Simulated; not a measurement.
# The hydrogen interstitial H_i (bond centre, by O) in LiTaO3 (R3c) at charge −1, part 3 of 3

One charge state (−1) of a hydrogen interstitial in LiTaO3 (R3c), run in a cell of 80 host atoms with 1 H put in.

Plane-wave PAW DFT, PBEsol; relaxation and single points of a defect supercell at fixed charge in a uniform background.

So far: Starting point; Relaxation, PBEsol; Geometry.

## Step 4: Single point

Level of this step: plane-wave PAW DFT, PBEsol; single point of a charged defect supercell on the structure relaxed with PBEsol.

The relaxed structure is kept and the sampling changed to a 2×2×2 shifted mesh. This run also reports how far each state near the gap is spread.

The sampling is now a 2×2×2 shifted mesh.

qm1.point/input.yaml

```yaml
crystal:
  checkpoint: "../qm1.relax_smeared.run"
  host: checkpoint
total_charge: -1
basis:
  ecutwfc: 420
  xc_grid: 2
hamiltonian:
  xc: pbesol
kpoints:
  mp_grid: { grid: [2, 2, 2], shift: [0.5, 0.5, 0.5] }
scf:
  occupations: { method: fermi_dirac, width: 0.01 }
  max_iter: 80
output:
  forces: true
  eigenvalues: true
  charged_corrections:
    epsilon: [5.06, 5.06, 5.17]
    static_epsilon: [42.66, 42.66, 37.55]
    defect_position: [0.591548, 0.430982, 0.528446]
  eigenstates: { localisation: true }
  populations: true
  band_densities: [{ bands: [v1, v1] }, { bands: [c1, c1] }]
  write_density: true
  write_potential: true
  volumetric_format: npy
checkpoint:
  read: "../qm1.relax_smeared.run"
  write: "../qm1.point.run"
  compress: false
  write_wavefunctions: false
  write_every: 100000
```

The run is started by

```bash
$ dft run input.yaml --threads 4 --pin off --max-ram 7536MiB --backend cpu --events-out ev --progress --plain --runs-dir out
```

Numbers of over 12 decimals in the logs are rounded to 6 here.

What it wrote:

```text
[...]
crystal.checkpoint: the structure is that of <dir>, a `relax` run, at its step 19: its result, under pbesol at a charge of -1 e; 81 atoms read, 0 with a starting moment; crystal.structure_sha256 for this input is
[...]
Crystal: 81 atoms, lattice volume = 840.170 Å³
Basis set: ecut = 420 eV, 16399 PW (Γ), exchange–correlation on 150×150×150 points (8 copies of the dense FFT grid, shifted against one another)
Bands: 354, of which v1, the nominal top of the filled ones, is band 273 counted from 1 (272 counted from 0)
Symmetry: 1 space group operations
[...]
k-points: 4 of 8 (time reversal used)
[...]
Stability of the state it starts from, as read at its close in the unpolarized treatment: not read negative (Ritz values of 1 − χ₀K, real part plus size of imaginary part, from 1.3 to 3.5, by its mixing steps under no symmetry)
[...]
SCF iter  16: F=-187173.374467 eV  HF=-187173.374467 eV  |F-HF|=6.80e-8  |Δ(HF+E_count)|=   1.81e-8  Δρ=2.15e-6  dr2=7.88e-8  ethr=1.83e-11  ⟨swp⟩=9.5  Hψ=8061  notcnv=0
SCF 1 converged in 16 iterations: F = -187173.374467 eV  dr2 = 7.88e-8
[...]
SCF converged after 16 iterations
Free energy (F): -187173.374467 eV
[...]
Internal energy: -187173.362876 eV  (E = F + TS)
E sigma→0 (E₀):  -187173.368671 eV
Entropy (-TS):   -0.011591 eV (-0.143 meV/atom)
Fermi energy:    11.605056 eV
[...]
--- Forces (eV/Å), atoms counted from 1 ---
  atom   1  Li     0.00532434     0.00819207     0.00553566
  atom   2  Li     0.00617572    -0.00501537     0.00347341
  atom   3  Ta     0.12215151    -0.00441779    -0.03115678
  [... 11 atoms left out ...]
  atom  15  O     -0.02481609     0.06939031     0.03252733
  [... 21 atoms left out ...]
  atom  37  O     -0.04243821     0.01296636     0.00965745
  [... 4 atoms left out ...]
  atom  42  Li    -0.00141124     0.00914207     0.00779615
  [... 6 atoms left out ...]
  atom  49  O      0.01776132    -0.01338560     0.00359018
  [... 1 atom left out ...]
  atom  51  Li    -0.00410170    -0.00902187     0.00910257
  [... 2 atoms left out ...]
  atom  54  Ta    -0.06856495    -0.05342769     0.00540619
  [... 1 atom left out ...]
  atom  56  O     -0.05752723    -0.01625050     0.00589147
  [... 11 atoms left out ...]
  atom  68  O     -0.02391920     0.00043471    -0.01652984
  [... 12 atoms left out ...]
  atom  81  H      0.00281905     0.00661763    -0.01785916
  max |Σ_I F_I| component: 3.60e-5 eV/Å
[...]
F Makov-Payne    = n/a  (the rows are of the electrons' constant alone; dft place-levels tells what screens the charge)
[...]
--- Band table (eV) ---
[...]
[... further k-points left out ...]
--- Löwdin populations: 81 sites ---
  site symbol       q [e]
     0     Li      2.2811
     1     Li      2.2797
     2     Ta     11.4123
  [... 11 atoms left out ...]
    14      O      6.7531
  [... 21 atoms left out ...]
    36      O      6.7416
  [... 4 atoms left out ...]
    41     Li      2.2828
  [... 6 atoms left out ...]
    48      O      6.7472
  [... 1 atom left out ...]
    50     Li      2.2764
  [... 2 atoms left out ...]
    53     Ta     11.3965
  [... 1 atom left out ...]
    55      O      6.7422
  [... 11 atoms left out ...]
    67      O      6.7364
  [... 12 atoms left out ...]
    80      H      0.6599
  spilling = 0.005335 (of n_electrons = 546.000000)
--- Band densities, each state counted as filled ---
  window                                       electrons  max residual (eV)  cut levels
  bands: [v1, v1]                               2.000000             5.0e-9           0
  bands: [c1, c1]                               2.000000             3.3e-5           0
```

The job ended after 2.6 min (4 threads of Arm Neoverse V1, shared host; peak memory 5 GiB; 10 min of CPU time).

The column dr2 measures how far the density is from self-consistency, as an energy; F and HF (Harris–Foulkes) agree once it is small.

Under PBEsol at a 2×2×2 shifted mesh the largest force component on this structure is 0.14 eV/Å, so it isn't at rest in these settings.

States next to the filling edge at the first k-point, on the run's own zero (eigenstates.tsv). The participation number counts the atoms that a state is spread over, of 81; bands count from 0.

```csv
spin,band,energy (eV),occupation,participation,largest share on,share
both,268,7.542,2.00,41.7,O28,0.05
both,269,7.576,2.00,35.7,O57,0.06
both,270,7.651,2.00,38.7,O57,0.05
both,271,7.669,2.00,41.4,O75,0.05
both,272,11.528,2.00,24.3,Ta24,0.08
both,273,11.592,1.58,24.6,Ta24,0.07
both,274,11.628,0.18,27.1,Ta13,0.07
both,275,11.660,0.01,30.4,Ta23,0.06
both,276,11.688,0.00,26.5,Ta53,0.08
both,277,11.827,0.00,30.1,Ta53,0.06
both,278,12.099,0.00,33.6,Ta54,0.08
```

Valence electrons by atom (Löwdin), nearest atoms first, with the excess over far atoms of the same element, which can also hold differences between inequivalent host sites (the log counts sites from 0):

```csv
atom,distance from the centre (Å),electrons,excess
O56,1.00,6.742,0.001
Ta3,1.15,11.412,0.022
H81,1.63,0.660,-
O68,2.23,6.736,-0.005
O37,2.24,6.742,0.001
O15,2.25,6.753,0.012
O49,2.26,6.747,0.006
Li51,2.66,2.276,-0.004
```

Valence density in the ab plane at fractional z = 0.528, through the centre, with atoms of Ta and O and H within 0.45 Å of it. It is the smooth field of the valence electrons, not physical close to the nuclei.

Ten even steps from '_' (0.0 e/Å³) to '@' (6.1 e/Å³), each cell a mean:
```
##++::____________________::++####==..__________________..==**
====::..--==::______________..--==--..::----..____________..--
........--####--__________..........__..++@@**..__________....
________..--**++..________......________::++##--__________....
____________......__________....____________....______________
______________________________________________________________
______________________________________________________________
______________________________________________________________
______________________________________________________________
________________..______....__________________________________
::____________________..--++++::________________________::====
**--____________________::**##**--______________________--**##
##++::____________________--**##++::____________________..==**
++==::..::--::______________::----..__..::::..____________..--
....__..--####--__________....________..++@@**::__________....
________..--##++..________......________::##@@++..________....
____________..::..____________..__________::==--..__________..
____________________________________________....______________
______________________________________________________________
______________________________________________________________
______________________________________________..______________
________________..________....________________....____________
..______________________..==++--..______________________::==--
**::____________________..==##**++..____________________::**##
```
Columns run along a (10.9 Å), rows up along b (10.9 Å). Atoms in or near the plane, at fractional coordinates: Ta at (0.48, 0.51), O at (0.18, 0.36), Ta at (0.50, 0.00), O at (0.18, 0.87), Ta at (0.00, 0.50), O at (0.70, 0.36), Ta at (0.00, 0.00), O at (0.68, 0.87), H at (0.75, 0.28).

Electrostatic potential energy in the ab plane at fractional z = 0.528, through the centre, with atoms of Ta and O and H within 0.45 Å of it. With pseudopotentials it is smooth inside the atoms' cores, unlike the true potential.

Ten even steps from '0' (-45 eV) to '9' (14 eV), each cell a mean:
```
0047999999998410026899999998620
1247546999999852125645899999864
6667522599999987667731379999988
9888853379999888888973259999988
9999998799999999999999789999999
9999999999999999999999999999999
9999999999999999999999999999999
9999999999999999999999999999999
9999999999988899999999999998899
8999999999876568999999999987667
4799999999863114789999999986312
0379999999974000368999999997300
0048999999987300158999999998620
1147657999999753357866899999863
6667522599999987778731379999988
8888852379999988999961038999988
9999998789999999999996348999999
9999999999999999999998668999999
9999999999999999999999888999999
9999999999999999999999999999999
9999999999998899999999999999899
8999999999986667899999998987667
5799999999985213589999999986422
0479999999986100158999999997300
```
Columns run along a (10.9 Å; values clipped at the 3rd and 97th percentile), rows up along b (10.9 Å). Atoms in or near the plane, at fractional coordinates: Ta at (0.48, 0.51), O at (0.18, 0.36), Ta at (0.50, 0.00), O at (0.18, 0.87), Ta at (0.00, 0.50), O at (0.70, 0.36), Ta at (0.00, 0.00), O at (0.68, 0.87), H at (0.75, 0.28).

From the caveats of place-levels on the PBEsol run of this state at a 2×2×2 shifted mesh, each cut to its opening words:

- charge −1: it parts from the run at its places by a charge that spreads by about 4 Å along one vector (1.5 Å or more is wide), by its potential at epsilon [5.06, 5.06, [...]
- charge −1: a band-filling correction moves a carrier to the host's band edge, which changes its energy by -0.037 eV
- charge −1: its sublattices stand up to 0.0378 Å off the host's, which by the two runs' forces adds about -0.07 eV to its energy against the host's, and moves the band [...]
- charge −1: its displacements don't fall off away from the defect: farther atoms stand 0.046 Å off the host's places

## Step 5: Summary of results

- charge: −1
- total moment: none, the run has no spin polarisation
- energy gained in the first finished relaxation of this state as set up: 16.45 eV, from the start as set up
- largest displacement from the places given at the start: 1.63 Å
- neighbours of H81: O 1.01, O 1.65, Li 2.04, Li 2.18, O 2.39, O 2.43 Å
- states at the filling edge: filled in part

At charge −1 the cell relaxes by 16.45 eV from its start (a figure that depends in part on that start) in its first finished relaxation; after the last one (PBEsol) atoms stand up to 1.63 Å from the places given at the start. place-levels (PBEsol) holds charge −1 at 0 μB (lowest) and 2 μB (0.11 eV over the lowest), and puts (0/−1) at 3.85 eV (with band filling) above the valence top, with a gap of 3.85 eV. The energy fell by 16.455 eV from the randomly displaced start; against the sites as typed, H81 ends farthest off, by 1.63 Å, once the mean shift is taken out. H81 ends 1.63 Å from where it was put, so the defect's name tells the start alone. Against a neutral run at the same places, place-levels reads the difference in charge as wide (3.95 Å where it is widest against the cell, wide from 1.47 Å); the carrier so read can be that of either run. Under PBEsol at a 2×2×2 shifted mesh, some levels at the filling edge are filled in part, under a smearing of 0.01 eV. Under PBEsol at a 2×2×2 shifted mesh, the place-levels run that reads this state adds a band-filling term of -0.04 eV, which it does where it finds carriers beyond a band edge of the host. Fixed occupations did not converge here, and a width of 0.01 eV did. Keep in mind: PBEsol makes the gap too small and tends to spread out bound carriers; spin–orbit coupling, which can matter with heavy atoms, is left out; force components of up to 0.14 eV/Å remain in a run at the final settings.

[Logs are printed without paths, hosts, clocks, repeated set-up lines and the standing remarks that a program may print on its own settings, such as how far it seeks lower states.]

[Hosts, paths, dates, database ids (printed as entryN), source tags and the programs' standing remarks are cut or masked in the printed files.]

[A defect's name tells the site on which it was built; relaxed atoms can leave that site.]

[For some hosts the program warned that the k-mesh of the response run may be too coarse for force constants and the static dielectric constant; such warnings are not shown here.]
